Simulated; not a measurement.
# Quasiparticle gap of CdTe (F-43m)

Wanted: the fundamental gap of CdTe (F-43m) with a many-body correction, and what it costs.

Main program and level: unnamed code; HSE06, then G0W0 on it, plane waves, PAW.

**Experimental background.**

- Gap 1.32 ± 0.02 eV: direct optical gap from Tauc analysis, 2.5 h deposition; UV-vis diffuse reflectance; film (electrodeposited 2.5 h on FTO, nearly stoichiometric) (“Electrodeposition of CdTe Thin Films for Solar Energy Water Splitting”, 2020, pmc:7177234).

- Gap 1.592 eV: near-band-edge L1 bound-exciton energy extrapolated to 0 K (Varshni), slightly below the true gap; temperature-dependent photoluminescence; 0 K; bulk crystal (vertical Bridgman single crystal) (“Photoluminescence characteristics of Cd1-xMnxTe single crystals grown by the vertical Bridgman method”, 2012, pmc:3275455).

- Gap 1.48 ± 0.02 eV: direct optical gap from Tauc analysis, 1.5 h deposition; UV-vis diffuse reflectance; film (electrodeposited 1.5 h on FTO, Te-rich) (“Electrodeposition of CdTe Thin Films for Solar Energy Water Splitting”, 2020, pmc:7177234).

This is a report of a sequence of runs, with most program output left out.

In doubt: masses and optical values from hybrid runs of this build are listed as unsure (step 3), which bears on the screening that GW takes from such a start.

## Step 1: Set-up

The structure is cubic, space group F-43m (No. 216). Conventional cell: a = 6.480 Å, b = 6.480 Å, c = 6.480 Å, α = 90.00°, β = 90.00°, γ = 90.00°. Nearest to Cd lie 4 Te at 2.81 Å. Te has 4 Cd at 2.81 Å nearest. Farther neighbours and most contacts between anions are not listed.

The cell and positions come from the Crystallography Open Database and are kept as given unless a step says otherwise. Spin-orbit coupling is left out unless a step names it. The default PAW set here is soft_2. Its files were made with PBE.

## Step 2: The starting point: HSE06

HSE06 mixes in a quarter of exact exchange at short range. Exchange couples all pairs of k points, which makes a full band path dear, so levels are read on the mesh and at chosen points.

This step: DFT, HSE06, plane waves, PAW.

input.yaml reads:

```yaml
crystal:
  lattice:
    - [0.0, 3.24, 3.24]
    - [3.24, 0.0, 3.24]
    - [3.24, 3.24, 0.0]
  atoms:
    - { symbol: Cd, position: [0.0, 0.0, 0.0] }
    - { symbol: Te, position: [0.25, 0.25, 0.25] }
kpoints:
  mp_grid: { grid: [4, 4, 4] }
  band_path:
    path:
      - [0.0, 0.0, 0.0]
      - [-0.5, -0.5, 0.0]
      - [-0.375, -0.375, 0.25]
      - [-0.375, 0.0, 0.375]
      - [0.0, 0.0, 0.5]
      - [-0.5, -0.25, 0.25]
    npoints: 1
hamiltonian:
  xc: hse06
scf:
  occupations: { method: fixed }
  n_extra_bands: 4
output:
  eigenvalues: true
```

Run with:

```sh
$ dft run input.yaml --threads 3 --pin off --max-ram 92160MiB --backend cuda --events-out ev --progress --plain --runs-dir out --devices 1 --max-vram 13GiB  # rebuilt from the run's record
```

The job ended after 12 s (1 × NVIDIA H100 80GB HBM3 (shared by 6 runs) with 3 threads of AMD EPYC 7R13 (Zen 3), shared host; peak memory 1.1 GiB; 13 s of CPU time).

This step gave:

```yaml
gap: 1.654 eV
valence_top_at: Γ
conduction_bottom_at: Γ
least_direct_gap: 1.654 eV
exact_exchange_fraction: 0.25
```

The gap is direct, at Γ.

## Step 3: One-shot GW

Now the one-shot GW correction: screening in the RPA, then the self-energy of the levels asked for.

This step: G0W0 on HSE06, plane waves, PAW.

input.yaml, the sections that differ from step 2:

```yaml
kpoints:
  mp_grid: { grid: [4, 4, 4] }
scf:
  occupations: { method: fixed }
gw:
  n_empty_bands: 203
  ecut_chi: 120
  qp_bands: [v2, c2]
  qp_kpoints: band_edges
  screening: { model: contour_deformation }
# crystal, hamiltonian: as in step 2
# output: removed
```

It took 21 s on 1 × NVIDIA H100 80GB HBM3 (shared by 6 runs) with 3 threads; peak memory 1.3 GiB.

Numbers from this step:

```yaml
bands_summed: 221
rpa_eps_infinity_on_this_mesh_eigenvalues: 8.864, 8.864, 8.864
plane_waves_in_the_screening_matrix: 181
q_points_in_the_mesh: 64
g0w0_gap_on_the_mesh: 1.900 eV
k_of_the_valence_top: 0, 0, 0
k_of_the_conduction_bottom: 0, 0, 0
starting_gap_on_the_mesh: 1.654 eV
z_at_the_valence_top: 0.7823
z_at_the_conduction_bottom: 0.8026
least_direct_g0w0_gap_on_the_computed_points: 1.900 eV
```

The gap on the mesh goes from 1.65 eV to 1.90 eV, a correction of +0.25 eV. Between the two edge states, bare exchange in place of the xc potential would open the gap by 5.34 eV, and correlation takes back 5.09 eV.

Limits: finite bands, cutoff and mesh; no spin-orbit coupling. v1 is the top filled band, c1 the lowest empty one. The levels before and after the correction (eV, zero at the valence-band top of each column):

```
       conduction bottom  valence top
HSE06               1.65         0.00
 G0W0               1.90         0.00
```

```
         level  occupation  energy (eV)
HSE06  Γ v2-v1           2        0.000
HSE06     Γ c1           0        1.654
HSE06     Γ c2           0        5.467
 G0W0  Γ v2-v1           2        0.000
 G0W0     Γ c1           0        1.900
 G0W0     Γ c2           0        5.702
```

The parts of the quasiparticle energy at the two band edges (eV; QP = start + Σx + Σc − Vxc):

```
 run               edge  start      Σx     Σc     Vxc     Z    QP
G0W0        valence top   6.99  -17.73   1.31  -16.15  0.78  6.72
G0W0  conduction bottom   8.65   -8.87  -3.78  -12.63  0.80  8.62
```

For a hybrid start, Vxc holds its share of exact exchange.

## Step 4: Results

* HSE06 gap: 1.65 eV, direct
* G0W0 gap on the mesh: 1.90 eV, from k = Γ to k = Γ
* GW settings: 4×4×4 mesh, 203 empty bands, screening to 120 eV
* known limits: not at the basis limit; no spin-orbit coupling

The correction moves the gap on the mesh from 1.65 eV to 1.90 eV (+0.25 eV): the valence edge shifts by −0.27 eV and the conduction edge by −0.02 eV on the run's own scale. Z is 0.78 and 0.80 at the edges, as usual for well-defined quasiparticles. Bands and cutoff are finite, so the gap is not at the basis limit. The miss can reach some tenths of an eV and take either sign; the mesh is an error of its own. Against experiment, by G0W0@HSE06: the direct gap of 1.90 eV lies +0.58 eV from the measured 1.32 ± 0.02 eV (direct, 2020); the direct gap of 1.90 eV lies +0.31 eV from the measured 1.592 eV (exciton, 0 K, 2012); the direct gap of 1.90 eV lies +0.42 eV from the measured 1.48 ± 0.02 eV (direct, 2020). An exciton line or allowed optical edge lies below the quasiparticle gap by the binding energy; a forbidden edge can push the onset above it. The calculation has static nuclei and no excitons; a measured gap holds zero-point and thermal motion, which mostly lowers it. With atoms this heavy the missing spin-orbit coupling can matter too.

[Paths, hosts, dates, memory and timing lines, banners, echoed tables and standing remarks are left out of the program output.]

[Logs are printed without paths, hosts, clocks, repeated set-up lines and the standing remarks that a program may print on its own settings, such as how far it seeks lower states.]

[Runs of the session that timed out or met a known fault of the program may be left out.]

[Cells called generated may have been cut or substituted from an entry of the Crystallography Open Database or the Materials Project.]

[Hosts, paths, dates, database ids (printed as entryN), source tags and the programs' standing remarks are cut or masked in the printed files.]
